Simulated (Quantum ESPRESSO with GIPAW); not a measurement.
# 27Al and 1H NMR of AlH3, calculated

Aim: the magnetic shielding of every site in AlH3.

Program: Quantum ESPRESSO with GIPAW 8.0dev (patched build). Level of theory: DFT, PBEsol, plane-wave PAW (pslibrary 1.0.0 recipes), scalar-relativistic, GIPAW; a patched development version of the program. Results are calculated unless marked as measured.

## (1) The starting structure

Symmetry: Cmcm, No. 63, orthorhombic system. Conventional cell: a = 6.468 Å, b = 11.033 Å, c = 6.540 Å, α = 90.00°, β = 90.00°, γ = 90.00°. Nearest to Al lie 6 H at 1.72 to 1.73 Å. Al has 6 H at 1.72 to 1.73 Å nearest. H has 2 Al at 1.72 to 1.73 Å nearest. Nearest to H lie 2 Al at 1.72 Å. Nearest to H lie 2 Al at 1.73 Å. Nearest to H lie 2 Al at 1.73 Å. Farther neighbours are not listed.

The cell is a computed entry of the Materials Project; it need not be the form that is stable at ambient conditions.

This structure had its atoms relaxed beforehand (DFT, PBEsol, plane-wave PAW (pslibrary 1.0.0 recipes), Quantum ESPRESSO with GIPAW), starting from the database entry, since shieldings follow bond lengths closely.

## (2) The SCF step

GIPAW is a response on top of the ground state, so the wavefunctions come first. Their errors pass straight into the induced current, hence the tight threshold. No empty states are asked for: the response is solved without them. The mesh has a spacing of 0.29 Å⁻¹ at most. The PAW files were made with ld1.x from the pslibrary 1.0.0 recipes, with GIPAW reconstruction switched on.

scf.in

```
&control
  calculation = 'scf'
  prefix = 'x'
  outdir = './tmp/'
  pseudo_dir = './'
/
&system
  ibrav = 0
  nat = 24
  ntyp = 2
  ecutwfc = 55
  ecutrho = 330
  nbnd = 18
/
&electrons
  conv_thr = 1.0d-10
  mixing_beta = 0.7
  electron_maxstep = 100
/
ATOMIC_SPECIES
  Al 26.982 Al.pbesol-n-kjpaw_psl.1.0.0-gipaw.UPF
  H 1.008 H.pbesol-kjpaw_psl.1.0.0-gipaw.UPF
CELL_PARAMETERS angstrom
  3.23395724 -5.51647466 0.00000000
  3.23395724 5.51647466 0.00000000
  0.00000000 0.00000000 6.53961209
ATOMIC_POSITIONS crystal
  Al 0.50000000 0.50000000 0.50000000
  Al 0.00000000 0.50000000 0.50000000
  Al 0.50000000 0.00000000 0.50000000
  Al 0.50000000 0.50000000 -0.00000000
  Al 0.00000000 0.50000000 -0.00000000
  Al 0.50000000 0.00000000 0.00000000
  H 0.79414017 0.59106734 0.93946777
  H 0.40893266 0.20585983 0.93946777
  H 0.21531977 0.78468023 0.93373912
  H 0.44776102 0.55223898 0.75000000
  H 0.99103885 0.40734789 0.75000000
  H 0.59265212 0.00896115 0.75000000
  H 0.21531977 0.78468023 0.56626088
  H 0.79414017 0.59106734 0.56053223
  H 0.40893266 0.20585983 0.56053223
  H 0.59106734 0.79414017 0.43946777
  H 0.20585983 0.40893266 0.43946777
  H 0.78468023 0.21531977 0.43373912
  H 0.40734789 0.99103885 0.25000000
  H 0.00896115 0.59265212 0.25000000
  H 0.55223898 0.44776102 0.25000000
  H 0.78468023 0.21531977 0.06626088
  H 0.59106734 0.79414017 0.06053223
  H 0.20585983 0.40893266 0.06053223
K_POINTS automatic
  4 4 4 0 0 0
```

Run with:

```bash
$ mpirun -np 4 pw.x -nk 4 -in scf.in > scf.out
```

Output:

```text
using ibrav=0 with symmetry is DISCOURAGED, use correct ibrav instead

     bravais-lattice index     =            0
     lattice parameter (alat)  =      12.0839  a.u.
     unit-cell volume          =    1574.6154 (a.u.)^3
     number of atoms/cell      =           24
     number of atomic types    =            2
     number of electrons       =        36.00
     number of Kohn-Sham states=           18
     kinetic-energy cutoff     =      55.0000  Ry
     charge density cutoff     =     330.0000  Ry
     scf convergence threshold =      1.0E-10
     mixing beta               =       0.7000
     number of iterations used =            8  plain     mixing
     Exchange-correlation= SLA-PW-PSX-PSC
                           (   1   4  10   8   0   0   0)
[...]
Al                3.00    26.98200     Al( 1.00)
     H                 1.00     1.00800     H ( 1.00)

      8 Sym. Ops., with inversion, found ( 4 have fractional translation)
[...]
number of k points=    21
[...]
Dense  grid:   159377 G-vectors     FFT dimensions: (  72,  72,  72)

     Smooth grid:    86779 G-vectors     FFT dimensions: (  60,  60,  60)

     Initial potential from superposition of free atoms

     starting charge      35.9867, renormalised to      36.0000
     Starting wfcs are   42 randomized atomic wfcs

     Self-consistent Calculation

     iteration #  1     ecut=    55.00 Ry     beta= 0.70
     Davidson diagonalization with overlap
     ethr =  1.00E-02,  avg # of iterations =  2.0

     total energy              =    -251.73207863 Ry
     estimated scf accuracy    <       0.90491505 Ry

     iteration #  2     ecut=    55.00 Ry     beta= 0.70
     Davidson diagonalization with overlap
     ethr =  2.51E-03,  avg # of iterations =  1.0

     total energy              =    -251.77979357 Ry
     estimated scf accuracy    <       0.03076783 Ry

     iteration #  3     ecut=    55.00 Ry     beta= 0.70
     Davidson diagonalization with overlap
     ethr =  8.55E-05,  avg # of iterations =  3.1

     total energy              =    -251.79273800 Ry
     estimated scf accuracy    <       0.00143153 Ry

[...]
total energy              =    -251.79329011 Ry
[...]
iteration #  9     ecut=    55.00 Ry     beta= 0.70
     Davidson diagonalization with overlap
     ethr =  2.42E-12,  avg # of iterations =  6.1

     total energy              =    -251.79329011 Ry
     estimated scf accuracy    <          3.5E-10 Ry

     iteration # 10     ecut=    55.00 Ry     beta= 0.70
     Davidson diagonalization with overlap
     ethr =  9.58E-13,  avg # of iterations =  2.3

     End of self-consistent calculation
     [one-electron energies left out]

!    total energy              =    -251.79329011 Ry
     total all-electron energy =     -2928.860819 Ry
     estimated scf accuracy    <          1.6E-11 Ry

     The total energy is the sum of the following terms:
     one-electron contribution =       2.31552296 Ry
     hartree contribution      =      10.17584697 Ry
     xc contribution           =     -27.97270568 Ry
     ewald contribution        =     -34.17393570 Ry
     one-center paw contrib.   =    -202.13801866 Ry

     convergence has been achieved in  10 iterations
[...]
JOB DONE.
```

It took 42 s on 4 MPI ranks of Arm Neoverse V2, shared host; peak memory 1.1 GiB; 2.8 min of CPU time.

It converged in 10 cycles to an estimated accuracy of 2e-11 Ry, on 21 irreducible k-points.

## (3) Magnetic response

The job finds the current that a weak uniform field induces (applied as a long wave, q_gipaw) and the field that this current makes at each nucleus. On atoms with p or d valence electrons much of the paramagnetic part arises close to the nucleus, where the PAW partial waves rebuild the true states. pawproj makes the reconstruction use the PAW data sets' own projectors.

nmr.in

```
&inputgipaw
  job = 'nmr'
  prefix = 'x'
  tmp_dir = './tmp/'
  restart_mode = 'from_scratch'
  verbosity = 'low'
  q_gipaw = 0.01
  spline_ps = .true.
  conv_threshold = 1.0d-11
  use_nmr_macroscopic_shape = .false.
  pawproj(1) = .true.
  pawproj(2) = .true.
/
```

Run with:

```bash
$ mpirun -np 4 gipaw.x -in nmr.in > nmr.out
```

Output:

```text
[banner, memory and clock lines left out]
[a note of our patched build left out]

     Parallelizing q-star over 1 images

     IMPORTANT: XC functional enforced from input :
     Exchange-correlation= PBESOL
                           (   1   4  10   8   0   0   0)
     Any further DFT definition will be discarded
     Please, verify this is what you really want

[...]
projs nearly linearly dependent: l=0  n1,n2= 1, 2  s=  0.99970544
[...]
alpha_pv=     17.6949 eV

     spline_ps is .false., expect some extrapolation errors

     q-space interpolation up to    66.00 Rydberg

     GIPAW job: nmr
     NMR macroscopic correction: no
[...]
Computing the magnetic susceptibility     isolve=0    ethr=  0.1000E-10
     Starting from scratch
     k-point #    1 of    21      pool #  1    cpu time:       1.4
[...]
End of magnetic susceptibility calculation

     f-sum rule (1st term):
           -35.9574         -0.0000          0.0000
             0.0000        -35.9567          0.0000
             0.0000          0.0000        -35.9541

     f-sum rule (2nd term):
            -0.0349         -0.0000          0.0000
            -0.0000         -0.0347          0.0000
             0.0000          0.0000         -0.0349

     f-sum rule (should be   -35.9870):
           -35.9923         -0.0000          0.0000
             0.0000        -35.9915          0.0000
             0.0000          0.0000        -35.9890

[... susceptibilities left out ...]
     Contributions to the NMR chemical shifts: -------------------------------

     Macroscopic shape contribution in ppm:                    0.00
             0.0000          0.0000          0.0000
             0.0000          0.0000          0.0000
             0.0000          0.0000          0.0000

     Core contribution in ppm:

     Atom  1  Al  pos: (  0.505738  0.000000  0.511344)  core sigma:         765.91
     Atom  2  Al  pos: (  0.252869  0.431343  0.511344)  core sigma:         765.91
     Atom  3  Al  pos: (  0.252869 -0.431343  0.511344)  core sigma:         765.91
     Atom  4  Al  pos: (  0.505738  0.000000  0.000000)  core sigma:         765.91
     Atom  5  Al  pos: (  0.252869  0.431343  0.000000)  core sigma:         765.91
     Atom  6  Al  pos: (  0.252869 -0.431343  0.000000)  core sigma:         765.91
     Atom  7  H   pos: (  0.700553 -0.175188  0.960783)  core sigma:           0.00
     Atom  8  H   pos: (  0.310924 -0.175188  0.960783)  core sigma:           0.00
     Atom  9  H   pos: (  0.505738  0.491180  0.954925)  core sigma:           0.00
     Atom 10  H   pos: (  0.505738  0.090132  0.767017)  core sigma:           0.00
     Atom 11  H   pos: (  0.707218 -0.503543  0.767017)  core sigma:           0.00
     Atom 12  H   pos: (  0.304259 -0.503543  0.767017)  core sigma:           0.00
     Atom 13  H   pos: (  0.505738  0.491180  0.579109)  core sigma:           0.00
     Atom 14  H   pos: (  0.700553 -0.175188  0.573250)  core sigma:           0.00
     Atom 15  H   pos: (  0.310924 -0.175188  0.573250)  core sigma:           0.00
     Atom 16  H   pos: (  0.700553  0.175188  0.449439)  core sigma:           0.00
[...]
Atom 23  H   pos: (  0.700553  0.175188  0.061906)  core sigma:           0.00
     Atom 24  H   pos: (  0.310924  0.175188  0.061906)  core sigma:           0.00

     Bare contribution in ppm:

     Atom  1  Al  pos: (  0.505738  0.000000  0.511344)  bare sigma:         -11.24
[...]
Atom  2  Al  pos: (  0.252869  0.431343  0.511344)  bare sigma:         -11.69
[...]
Atom  3  Al  pos: (  0.252869 -0.431343  0.511344)  bare sigma:         -11.69
[...]
Atom  4  Al  pos: (  0.505738  0.000000  0.000000)  bare sigma:         -11.24
[...]
Atom  5  Al  pos: (  0.252869  0.431343  0.000000)  bare sigma:         -11.69
[...]
Atom  6  Al  pos: (  0.252869 -0.431343  0.000000)  bare sigma:         -11.69
[...]
Atom  7  H   pos: (  0.700553 -0.175188  0.960783)  bare sigma:          21.53
[...]
Atom  8  H   pos: (  0.310924 -0.175188  0.960783)  bare sigma:          21.53
[...]
Atom  9  H   pos: (  0.505738  0.491180  0.954925)  bare sigma:          21.67
[...]
Atom 10  H   pos: (  0.505738  0.090132  0.767017)  bare sigma:          21.60
[...]
Atom 11  H   pos: (  0.707218 -0.503543  0.767017)  bare sigma:          21.41
[...]
Atom 12  H   pos: (  0.304259 -0.503543  0.767017)  bare sigma:          21.41
[...]
Atom 13  H   pos: (  0.505738  0.491180  0.579109)  bare sigma:          21.67
[...]
Atom 14  H   pos: (  0.700553 -0.175188  0.573250)  bare sigma:          21.53
[...]
Atom 15  H   pos: (  0.310924 -0.175188  0.573250)  bare sigma:          21.53
[...]
Atom 16  H   pos: (  0.700553  0.175188  0.449439)  bare sigma:          21.53
[...]
Atom 23  H   pos: (  0.700553  0.175188  0.061906)  bare sigma:          21.53
[...]
Atom 23  H   pos: (  0.700553  0.175188  0.061906)  para_oo sigma:           0.00
[...]
Atom 24  H   pos: (  0.310924  0.175188  0.061906)  para_oo sigma:           0.00
[...]
Paramagnetic US L_R Q_R contribution in ppm:

     Atom  1  Al  pos: (  0.505738  0.000000  0.511344)  para_lq sigma:           6.75
[...]
Atom  2  Al  pos: (  0.252869  0.431343  0.511344)  para_lq sigma:           6.74
[...]
Atom  3  Al  pos: (  0.252869 -0.431343  0.511344)  para_lq sigma:           6.74
[...]
Atom  4  Al  pos: (  0.505738  0.000000  0.000000)  para_lq sigma:           6.75
[...]
Atom  5  Al  pos: (  0.252869  0.431343  0.000000)  para_lq sigma:           6.74
[...]
Atom  6  Al  pos: (  0.252869 -0.431343  0.000000)  para_lq sigma:           6.74
[...]
Atom  7  H   pos: (  0.700553 -0.175188  0.960783)  para_lq sigma:           0.00
[...]
Atom  8  H   pos: (  0.310924 -0.175188  0.960783)  para_lq sigma:           0.00
[...]
Atom  9  H   pos: (  0.505738  0.491180  0.954925)  para_lq sigma:           0.00
[...]
Atom 10  H   pos: (  0.505738  0.090132  0.767017)  para_lq sigma:           0.00
[...]
Atom 11  H   pos: (  0.707218 -0.503543  0.767017)  para_lq sigma:           0.00
[...]
Atom 12  H   pos: (  0.304259 -0.503543  0.767017)  para_lq sigma:           0.00
[...]
Atom 13  H   pos: (  0.505738  0.491180  0.579109)  para_lq sigma:           0.00
[...]
Atom 14  H   pos: (  0.700553 -0.175188  0.573250)  para_lq sigma:           0.00
[...]
Atom 15  H   pos: (  0.310924 -0.175188  0.573250)  para_lq sigma:           0.00
[...]
Atom 16  H   pos: (  0.700553  0.175188  0.449439)  para_lq sigma:           0.00
[...]
Atom 23  H   pos: (  0.700553  0.175188  0.061906)  para_lq sigma:           0.00
[...]
Atom 24  H   pos: (  0.310924  0.175188  0.061906)  para_lq sigma:           0.00
[...]
Total NMR chemical shifts in ppm: ---------------------------------------
     (adopting the Simpson convention for anisotropy and asymmetry)-----------

     Atom  1  Al  pos: (  0.505738  0.000000  0.511344)  Total sigma:         540.45
           532.0297          0.0000         -0.0000
            -0.0000        546.1684         10.5104
             0.0000         -5.4852        543.1594

     Al      1    anisotropy:    -12.63    eta:    0.6954
[...]
Atom  2  Al  pos: (  0.252869  0.431343  0.511344)  Total sigma:         533.23
           541.8586         -1.8777         -2.3873
            -0.1378        525.5539         11.1613
             6.0294          5.7684        532.2880

     Al      2    anisotropy:    -20.37    eta:    0.3242
[...]
Atom  3  Al  pos: (  0.252869 -0.431343  0.511344)  Total sigma:         533.23
[... its tensor is left out ...]
     Atom  4  Al  pos: (  0.505738  0.000000  0.000000)  Total sigma:         540.45
[... its tensor is left out ...]
     Atom  5  Al  pos: (  0.252869  0.431343  0.000000)  Total sigma:         533.23
[... its tensor is left out ...]
     Atom  6  Al  pos: (  0.252869 -0.431343  0.000000)  Total sigma:         533.23
[... its tensor is left out ...]
     Atom  7  H   pos: (  0.700553 -0.175188  0.960783)  Total sigma:          22.55
            22.3698         -0.7567          0.1193
            -0.8226         22.8131          0.1986
            -0.2387          0.2734         22.4751

     H       7    anisotropy:      1.37    eta:    0.7459
[...]
Atom  8  H   pos: (  0.310924 -0.175188  0.960783)  Total sigma:          22.55
[... its tensor is left out ...]
     Atom  9  H   pos: (  0.505738  0.491180  0.954925)  Total sigma:          22.70
            23.1580         -0.0000         -0.0000
             0.0000         22.1152          0.2901
            -0.0000          0.0533         22.8372

     H       9    anisotropy:     -0.94    eta:    0.4498
[...]
Atom 10  H   pos: (  0.505738  0.090132  0.767017)  Total sigma:          22.62
            21.9731          0.0000         -0.0000
            -0.0000         22.7270          0.0000
            -0.0000          0.0000         23.1549

     H      10    anisotropy:     -0.97    eta:    0.6631
[...]
Atom 11  H   pos: (  0.707218 -0.503543  0.767017)  Total sigma:          22.43
            22.5005         -0.1325         -0.0000
            -0.3860         22.0639         -0.0000
            -0.0000         -0.0000         22.7314

     H      11    anisotropy:     -0.73    eta:    0.2256
[...]
Atom 12  H   pos: (  0.304259 -0.503543  0.767017)  Total sigma:          22.43
[... its tensor is left out ...]
     Atom 13  H   pos: (  0.505738  0.491180  0.579109)  Total sigma:          22.70
[... its tensor is left out ...]
     Atom 14  H   pos: (  0.700553 -0.175188  0.573250)  Total sigma:          22.55
[... its tensor is left out ...]
     Atom 15  H   pos: (  0.310924 -0.175188  0.573250)  Total sigma:          22.55
[... its tensor is left out ...]
     Atom 16  H   pos: (  0.700553  0.175188  0.449439)  Total sigma:          22.55
[... its tensor is left out ...]
     Atom 17  H   pos: (  0.310924  0.175188  0.449439)  Total sigma:          22.55
[... its tensor is left out ...]
     Atom 18  H   pos: (  0.505738 -0.491180  0.443580)  Total sigma:          22.70
[... its tensor is left out ...]
     Atom 19  H   pos: (  0.707218  0.503543  0.255672)  Total sigma:          22.43
[... its tensor is left out ...]
     Atom 20  H   pos: (  0.304259  0.503543  0.255672)  Total sigma:          22.43
[... its tensor is left out ...]
     Atom 21  H   pos: (  0.505738 -0.090132  0.255672)  Total sigma:          22.62
[... its tensor is left out ...]
     Atom 22  H   pos: (  0.505738 -0.491180  0.067764)  Total sigma:          22.70
[... its tensor is left out ...]
     Atom 23  H   pos: (  0.700553  0.175188  0.061906)  Total sigma:          22.55
[... its tensor is left out ...]
     Atom 24  H   pos: (  0.310924  0.175188  0.061906)  Total sigma:          22.55
[... its tensor is left out ...]
```

Elapsed: 6.7 min, on 4 MPI ranks; peak memory 0.67 GiB; 27 min of CPU time.

The f-sum rule is met to 0.0053 of 36.0 (0.01 %). Converged shieldings require that this miss be small, but a small miss does not prove them.

From the symmetric part of each tensor, with principal values σ11 ≤ σ22 ≤ σ33: σ_iso is their mean, the span is σ33 − σ11 and the skew 3(σ_iso − σ22)/span. (gipaw.x prints an anisotropy in another convention.)

```tsv
site	atom no.	atoms in cell	σ_iso (ppm)	span (ppm)	skew
Al(1)	1	2	540.5	15.6	-0.25
Al(2)	2	4	533.2	22.6	-0.61
H(1)	7	8	22.55	1.70	0.20
H(2)	9	4	22.70	1.08	-0.48
H(3)	10	2	22.62	1.18	-0.28
H(4)	11	4	22.43	0.79	-0.72
```

The macroscopic shape term is switched off. For a spherical sample the valence susceptibility of this run would add about 3 ppm to every site, a rough estimate, since the susceptibility converges slowly and lacks part of the PAW terms. Differences within the crystal don't depend on it, but shieldings of different compounds can't be compared to better than a few ppm without it.

In this run the largest span is that of Al(2) (site symmetry -1), with principal values 519.7, 537.8 and 542.2 ppm.

27Al also has a quadrupolar coupling here. It is not given: on PAW files the efg job of this gipaw.x leaves out the augmentation charge of neighbouring atoms and can miss by tens of per cent.

## (4) From shieldings to shifts

A shielding is counted from the bare nucleus and a shift from a reference compound, with the opposite sign. A fitted line does better than one reference, as its slope takes up part of the functional's error. For ¹H and ⁷Li, with little paramagnetic shielding, slope and scatter come mostly from geometry, vibration and the shape term.

Reference lines, from the same functional and files: 27Al bound to N, or without O or F neighbours: δ = (541.4 − σ) / 0.839, zero at aqueous Al3+, fitted to 4 measured values, from AlCl3, AlN, AlP and KAlH4, with a scatter of 2.1 ppm r.m.s., with σ taken with the shape term of a sphere (3.0 ppm here); 1H: δ = (29.71 − σ) / 1.204, zero at TMS, fitted to 11 measured values, from Ca(BH4)2, Ca(OH)2, CsH2PO4, LiBH4, LiH, MgH2, NaH, NaOH and NH4H2PO4, with a scatter of 0.61 ppm r.m.s., with σ taken with the shape term of a sphere (3.0 ppm here). Kinds of site that fitted badly were split off after the misses were seen, so the scatter is that of the points kept.

Covalently bonded atoms count as neighbours within 1.18 times the sum of their radii. Otherwise a cation's neighbours lie within 1.2 times its shortest bond (1.3 for large cations, each anion's radius taken off where they differ), and an anion's are the cations that count it.

```tsv
site	atom no.	atoms in cell	surroundings	bonds (Å)	δ_iso (ppm)
Al(1)	1	2	AlH6	1.72 to 1.73	-2.5
Al(2)	2	4	AlH6	1.72 to 1.73	6.2
H(1)	7	8	bound to Al2	1.72 to 1.73	3.46
H(2)	9	4	bound to Al2	1.717	3.33
H(3)	10	2	bound to Al2	1.734	3.40
H(4)	11	4	bound to Al2	1.730	3.56
```

The 2 Al sites spread over 7.2 ppm in shielding, from Al(2) (least shielded) to Al(1). The 4 H sites spread over 0.27 ppm in shielding, from H(4) (least shielded) to H(2).

Simulated spectrum, 1H MAS at 100 kHz, 16.4 T (698.3 MHz), lines broadened by 0.5 ppm; rigid lattice, with dipolar and J couplings left out: a single narrow line at 3.44 ppm.

At this broadening the 4 sites give 1 resolved isotropic line.

## (5) What came out

```json
{
  "27Al shift": "6.2, -2.5 ppm",
  "1H shift": "3.56, 3.46, 3.40, 3.33 ppm"
}
```

In words: 27Al has 2 sites, in the ratio 2:1: Al(2) (AlH6) at a shift of 6.2 and Al(1) (AlH6) at a shift of -2.5 ppm. 1H has 4 sites, in the ratio 2:4:1:2: H(4) (bound to Al2) at a shift of 3.56, H(1) (bound to Al2) at a shift of 3.46, H(3) (bound to Al2) at a shift of 3.40 and H(2) (bound to Al2) at a shift of 3.33 ppm. The closest two lie 0.055 ppm apart, less than the scatter of the reference line; errors within one crystal cancel in part, but their order is not certain. No sound run at another cutoff or mesh is at hand, so convergence rests on the f-sum rule and on experience with these files. Hydrogen's values are less sure: spans of ¹H carry errors of some ppm on PAW files, the bulk susceptibility matters on its narrow scale, and it is treated as a fixed classical nucleus at 0 K. This build of gipaw.x prints that it is not audited and that its numbers are no references by themselves. It also reports spline_ps as false although the input sets it; why was not traced.

[Banner, clock, file and message-heading lines were taken out of the pw.x and gipaw.x logs.]

[Logs are printed without paths, hosts, clocks, repeated set-up lines and the standing remarks that a program may print on its own settings, such as how far it seeks lower states.]

[Hosts, paths, dates, database ids (printed as entryN), source tags and the programs' standing remarks are cut or masked in the printed files.]

[Where no reference line passes its bar on scatter, no shift is given, so a measured shift of this compound may stand uncompared.]
